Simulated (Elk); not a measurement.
# Optical spectrum of Mg2Ge, level by level

Settings are changed, step by step, from a base run on Mg2Ge. The cell comes from an older database entry, whose edges can differ from later determinations, mostly by under a per cent.

Program: Elk 11.2.3 (patched build). Level of theory: DFT, PBEsol, all-electron APW+lo, Dirac cores, scalar-relativistic bands, independent-particle optical response without local fields. Results are calculated unless marked as measured.

The database entry behind the starting cell differs from later determinations by our own check (0.1 to 0.3 % short, probably kX units), so it need not match the best structure at ambient conditions.

**1. Set-up**

Symmetry: Fm-3m, No. 225, cubic system. The conventional cell has a = 6.378 Å, b = 6.378 Å, c = 6.378 Å, α = 90.00°, β = 90.00°, γ = 90.00°. Nearest to Ge lie 8 Mg at 2.76 Å. Mg has 4 Ge at 2.76 Å nearest. Farther neighbours are not listed.

**2. Ground state**

The self-consistent density comes first; it also tells whether there is a gap, which decides the occupations and the need for a Drude term.

This step: DFT, PBEsol, all-electron APW+lo, Dirac cores, scalar-relativistic bands, ground state (Elk 11.2.3 (patched build)).

File elk.in:

```
tasks
  0
  120

xctype
  22

nempty
  14

lorbcnd
  .true.

rgkmax
  7.0

swidth
  0.0018375

maxscl
  100

epsengy
  1e-05

sppath
  './'

avec
  0.0000000000 6.0263366114 6.0263366114
  6.0263366114 0.0000000000 6.0263366114
  6.0263366114 6.0263366114 0.0000000000

atoms
  2
  'Ge.in'
  1
  0.0000000000 0.0000000000 0.0000000000   0.000 0.000 0.000
  'Mg.in'
  2
  0.7500000000 0.7500000000 0.7500000000   0.000 0.000 0.000
  0.2500000000 0.2500000000 0.2500000000   0.000 0.000 0.000

ngridk
  6 6 6

vkloff
  0.2500 0.5000 0.6250
```

On the command line:

```
OMP_NUM_THREADS=2 elk
```

Numbers of over 12 decimals in the logs are rounded to 6 here.

The log of the run:

```text
┌─────────────────────────┐
│ Elk code version 11.2.3 │
└─────────────────────────┘

All units are atomic (Hartree, Bohr, etc.)

┌─────────────────────────────────────────────────┐
│ Ground-state run starting from atomic densities │
└─────────────────────────────────────────────────┘

Lattice vectors :
   0.000000000       6.026336611       6.026336611
   6.026336611       0.000000000       6.026336611
   6.026336611       6.026336611       0.000000000

Reciprocal lattice vectors :
 -0.5213105168      0.5213105168      0.5213105168
[...]
muffin-tins (core leakage)
  species : 1 (Ge)
[...]
species : 2 (Mg)
   atom 1                    :    10.48017247     ( -0.9828258651E-07)
   atom 2                    :    10.48017247     ( -0.9828258651E-07)
 total in muffin-tins        :    51.63202909
 total calculated charge     :    55.99964912
 total charge                :    56.00000000
 error                       :   0.3508751665E-03

┌──────────────────────────────┐
│ Self-consistent loop stopped │
└──────────────────────────────┘

Warning : core states of species 1 leak from the muffin-tin :   0.3434533409E-03

Wrote STATE.OUT
[key lines of the parts left out:]
total energy                :     -2497.4069826869
```

Run time: 2.1 min. Hardware: 2 threads of Arm Neoverse V1, shared host; peak memory 0.21 GiB; 4.2 min of CPU time.

This step gave:

```
total energy           : -2497 Ha
Fermi energy           : 4.321 eV
DOS at the Fermi level : 0.01758 states/eV/cell
gap on the k-mesh      : 0.3640 eV
direct gap on the mesh : 1.764 eV
```

There is a gap, 0.36 eV on this mesh (points off the mesh can give less), so no carriers' term is needed.

**3. Independent particles**

The spectrum is a sum over vertical transitions between filled and empty bands at the fixed density, so many empty bands are needed.

This step: DFT, PBEsol, all-electron APW+lo, Dirac cores, scalar-relativistic bands, independent-particle optical response without local fields (Elk 11.2.3 (patched build)).

Edit elk.in of step 2 so:

```diff
@@ -1,4 +1,6 @@
 tasks
-  0
-  120
+  121
+
+optcomp
+  1 1
 
@@ -17,9 +19,7 @@
 swidth
-  0.0018375
+  0.0055124
 
-maxscl
-  100
-
-epsengy
-  1e-05
+wplot
+  400 100 0
+  0.0 0.73499
```

On the command line:

```
OMP_NUM_THREADS=2 elk
```

The log of the run:

```text
┌─────────────────────────────────┐
│ Elk code version 11.2.3 started │
└─────────────────────────────────┘

Info(readinput): the functional depends on the density's gradient
 muffin-tin radial points multiplied by    2.00000
 (not where nrmtscf is given)

┌────────────────────┐
│ Current task : 121 │
└────────────────────┘

Info(dielectric):
 dielectric tensor written to EPSILON_ij.OUT
 optical conductivity written to SIGMA_ij.OUT
 for components
  i = 1, j = 1

┌──────────────────┐
│ Elk code stopped │
└──────────────────┘
```

The job ended after 1.6 s (2 threads; peak memory 0.04 GiB).

Read-outs, printed or worked out from the files:

| Property | Result |
| --- | --- |
| electronic dielectric constant ε∞, mean over x, y and z (by symmetry where fewer were run) | 14.3 |
| centre of weight of the strongest loss peak in the window | 12.60 eV |

Sum at mesh points, not converged in k; values under the direct gap are tails of Lorentzian lines. The Im ε, E ∥ x by photon energy; read off at these points:

```
photon energy (eV)  Im ε, E ∥ x
              0.00            0
              0.50        0.274
              1.00        0.610
              1.50         1.53
              2.00         6.46
              2.50         23.8
              2.85         38.7
              3.00         35.2
              3.50         24.3
              4.00         12.4
              4.50         6.69
              5.00         3.89
              5.50         2.86
              6.00         2.52
              6.50         1.80
              7.00         1.39
              7.50         1.06
              8.00        0.780
              8.50        0.528
              9.00        0.371
              9.50        0.272
             10.00        0.270
             10.50        0.246
             11.00        0.255
             11.50        0.236
             12.00        0.187
             12.50        0.158
             13.00        0.162
             13.50        0.154
             14.00        0.178
             14.50        0.144
             15.00        0.126
             15.50        0.129
             16.00        0.114
             16.50       0.0933
             17.00       0.0806
             17.50       0.0715
             18.00       0.0737
             18.50       0.0681
             19.00       0.0639
             19.50       0.0598
```

The Im ε, E ∥ x has its highest peak at 2.85 eV. 

**4. RPA with local fields**

Local fields let the induced charge screen the field inside the cell, which as a rule lowers ε, most along directions where the density is uneven.

This step: DFT, PBEsol, all-electron APW+lo, Dirac cores, scalar-relativistic bands, RPA, optical limit (Elk 11.2.3 (patched build)).

Edit elk.in of step 3 so:

```diff
@@ -1,3 +1,9 @@
 tasks
-  121
+  320
+
+fxctype
+  1
+
+gmaxrf
+  2
```

On the command line:

```
OMP_NUM_THREADS=2 elk
```

The log of the run:

```text
┌─────────────────────────────────┐
│ Elk code version 11.2.3 started │
└─────────────────────────────────┘

Info(readinput): the functional depends on the density's gradient
 muffin-tin radial points multiplied by    2.00000
 (not where nrmtscf is given)

┌────────────────────┐
│ Current task : 320 │
└────────────────────┘

Info(tddftlr):
 Dielectric tensor written to EPSILON_TDDFT_ij.OUT
 Inverse written to EPSINV_TDDFT_ij.OUT
 Macroscopic part written to EPSM_TDDFT_ij.OUT
 for components
  i = 1, j = 1

 Faraday angle parameters Δδ and Δβ written to FARADAY.OUT
 MOKE Kerr angle written to KERR_TDDFT.OUT
 Magnetic linear dichroism (MLD) spectrum written to MLD.OUT

 Note that the q-vector is zero and therefore the head of the
 tensor is a 3 × 3 matrix and the wings are 3 × ngrf matrices

┌──────────────────┐
│ Elk code stopped │
└──────────────────┘
```

Run time: 4.7 min. Hardware: 2 threads; peak memory 0.13 GiB.

Read-outs, printed or worked out from the files:

```
electronic dielectric constant ε∞, mean over x, y and z (by symmetry where fewer were run) : 12.13
centre of weight of the strongest loss peak in the window                                  : 12.43 eV
```

The runs together. The Im ε by photon energy; read off at these points:

```
photon energy (eV)  base run  RPA with local fields
              0.00         0                      -
              0.50     0.274                  0.220
              1.00     0.610                  0.473
              1.50      1.53                   1.17
              2.00      6.46                   4.86
              2.50      23.8                   16.4
              2.85      38.7                   29.3
              2.90      38.1                   29.4
              3.00      35.2                   28.0
              3.50      24.3                   22.4
              4.00      12.4                   13.1
              4.50      6.69                   7.13
              5.00      3.89                   4.57
              5.50      2.86                   2.88
              6.00      2.52                   2.72
              6.50      1.80                   2.26
              7.00      1.39                   1.81
              7.50      1.06                   1.44
              8.00     0.780                   1.14
              8.50     0.528                  0.764
              9.00     0.371                  0.530
              9.50     0.272                  0.348
             10.00     0.270                  0.313
             10.50     0.246                  0.275
             11.00     0.255                  0.285
             11.50     0.236                  0.270
             12.00     0.187                  0.218
             12.50     0.158                  0.166
             13.00     0.162                  0.163
             13.50     0.154                  0.141
             14.00     0.178                  0.158
             14.50     0.144                  0.176
             15.00     0.126                  0.140
             15.50     0.129                  0.146
             16.00     0.114                  0.150
             16.50    0.0933                  0.133
             17.00    0.0806                  0.129
             17.50    0.0715                  0.108
             18.00    0.0737                  0.108
             18.50    0.0681                  0.101
             19.00    0.0639                  0.106
             19.50    0.0598                  0.100
```

ε∞ goes from 14.3 to 12.1 and the centre of weight of the strongest loss peak goes from 12.6 to 12.4 eV, at 3.2 times the base run's time with the bands' step included (this step alone took 4.7 min, against 1.6 s).

**5. Bootstrap kernel with scissors of 0.5 eV**

The bootstrap kernel takes its long-range strength from the dielectric function itself, with no typed parameter.

This step: DFT, PBEsol, all-electron APW+lo, Dirac cores, scalar-relativistic bands, linear-response TDDFT with the bootstrap kernel, optical limit (Elk 11.2.3 (patched build)).

Edit elk.in of step 4 so:

```diff
@@ -4,3 +4,3 @@
 fxctype
-  1
+  210
 
@@ -31,2 +31,5 @@
 
+scissor
+  0.018375
+
 sppath
```

On the command line:

```
OMP_NUM_THREADS=2 elk
```

The log of the run:

```text
┌─────────────────────────────────┐
│ Elk code version 11.2.3 started │
└─────────────────────────────────┘

Info(readinput): the functional depends on the density's gradient
 muffin-tin radial points multiplied by    2.00000
 (not where nrmtscf is given)

┌────────────────────┐
│ Current task : 320 │
└────────────────────┘
Info(tddftlr): done 10 bootstrap iterations
 head of matrix v⁻¹⸍² f_xc v⁻¹⸍² :   0.6627793451E-01
  multiplied by -4π gives α :  -0.8328730886

Info(tddftlr):
 Dielectric tensor written to EPSILON_TDDFT_ij.OUT
 Inverse written to EPSINV_TDDFT_ij.OUT
 Macroscopic part written to EPSM_TDDFT_ij.OUT
 for components
  i = 1, j = 1

 Faraday angle parameters Δδ and Δβ written to FARADAY.OUT
 MOKE Kerr angle written to KERR_TDDFT.OUT
 Magnetic linear dichroism (MLD) spectrum written to MLD.OUT

 Note that the q-vector is zero and therefore the head of the
 tensor is a 3 × 3 matrix and the wings are 3 × ngrf matrices

┌──────────────────┐
│ Elk code stopped │
└──────────────────┘
```

It took 4.7 min on 2 threads; peak memory 0.13 GiB; 9.1 min of CPU time.

This step gave:

```
electronic dielectric constant ε∞, mean over x, y and z (by symmetry where fewer were run) : 11.30
centre of weight of the strongest loss peak in the window                                  : 13.26 eV
```

The Im ε has structure finer than the step of the table below, so its rows give means over 1 eV, whole bins alone (the curve runs from 0.0500 to 20.0 eV). Peaks (eV: height): RPA with local fields 2.9: 29.4; bootstrap kernel with scissors of 0.5 eV 3.3: 33.1.

The runs together. Im ε against photon energy; means over each step:

```
photon energy (eV)  RPA with local fields  bootstrap kernel with scissors of 0.5 eV
                 1                  0.540                                     0.332
                 2                   6.01                                      2.11
                 3                   25.0                                      21.2
                 4                   13.5                                      19.8
                 5                   4.72                                      7.21
                 6                   2.70                                      3.02
                 7                   1.84                                      2.25
                 8                   1.14                                      1.49
                 9                  0.534                                     0.796
                10                  0.305                                     0.378
                11                  0.273                                     0.289
                12                  0.214                                     0.262
                13                  0.155                                     0.178
                14                  0.159                                     0.154
                15                  0.146                                     0.168
                16                  0.145                                     0.151
                17                  0.125                                     0.143
                18                  0.104                                     0.115
                19                  0.103                                     0.108
```

Against “RPA with local fields”: ε∞ goes from 12.1 to 11.3 and the centre of weight of the strongest loss peak goes from 12.4 to 13.3 eV, at about the same cost with the bands' step included (this step alone took 4.7 min, against 4.7 min). Kernel and scissors change together here, so their effects are mixed.

**6. Scissors of 0.5 eV**

A scissors shift moves all empty bands up rigidly, as a cheap stand-in for the quasiparticle correction.

This step: DFT, PBEsol, all-electron APW+lo, Dirac cores, scalar-relativistic bands, independent-particle optical response without local fields (Elk 11.2.3 (patched build)).

Edit elk.in of step 5 so:

```diff
@@ -1,9 +1,3 @@
 tasks
-  320
-
-fxctype
-  210
-
-gmaxrf
-  2
+  121
```

On the command line:

```
OMP_NUM_THREADS=2 elk
```

The log of the run:

```text
┌─────────────────────────────────┐
│ Elk code version 11.2.3 started │
└─────────────────────────────────┘

Info(readinput): the functional depends on the density's gradient
 muffin-tin radial points multiplied by    2.00000
 (not where nrmtscf is given)

┌────────────────────┐
│ Current task : 121 │
└────────────────────┘

Info(dielectric):
 dielectric tensor written to EPSILON_ij.OUT
 optical conductivity written to SIGMA_ij.OUT
 for components
  i = 1, j = 1

┌──────────────────┐
│ Elk code stopped │
└──────────────────┘
```

Wall time 1.6 s (2 threads); peak memory 0.04 GiB.

Read-outs, printed or worked out from the files:

```
electronic dielectric constant ε∞, mean over x, y and z (by symmetry where fewer were run) : 12.45
centre of weight of the strongest loss peak in the window                                  : 13.50 eV
```

The runs together. Table of Im ε by photon energy; read off at these points:

```
photon energy (eV)  base run  scissors of 0.5 eV
              0.00         0                   0
              0.50     0.274               0.177
              1.00     0.610               0.340
              1.50      1.53               0.673
              2.00      6.46                1.58
              2.50      23.8                6.50
              2.85      38.7                15.8
              3.00      35.2                23.8
              3.35      28.7                38.7
              3.50      24.3                35.3
              4.00      12.4                24.3
              4.50      6.69                12.4
              5.00      3.89                6.70
              5.50      2.86                3.90
              6.00      2.52                2.87
              6.50      1.80                2.52
              7.00      1.39                1.81
              7.50      1.06                1.39
              8.00     0.780                1.07
              8.50     0.528               0.784
              9.00     0.371               0.532
              9.50     0.272               0.374
             10.00     0.270               0.275
             10.50     0.246               0.273
             11.00     0.255               0.249
             11.50     0.236               0.257
             12.00     0.187               0.238
             12.50     0.158               0.189
             13.00     0.162               0.160
             13.50     0.154               0.164
             14.00     0.178               0.155
             14.50     0.144               0.179
             15.00     0.126               0.145
             15.50     0.129               0.127
             16.00     0.114               0.130
             16.50    0.0933               0.115
             17.00    0.0806              0.0941
             17.50    0.0715              0.0813
             18.00    0.0737              0.0722
             18.50    0.0681              0.0743
             19.00    0.0639              0.0687
             19.50    0.0598              0.0644
```

ε∞ goes from 14.3 to 12.4 and the centre of weight of the strongest loss peak goes from 12.6 to 13.5 eV, at about the same cost with the bands' step included (this step alone took 1.6 s, against 1.6 s).

(Continued in part 2 of 2.)

[Machine, clock and banner lines and Python warnings are left out of the logs.]

[Logs are printed without paths, hosts, clocks, repeated set-up lines and the standing remarks that a program may print on its own settings, such as how far it seeks lower states.]

[Hosts, paths, dates, database ids (printed as entryN), source tags and the programs' standing remarks are cut or masked in the printed files.]
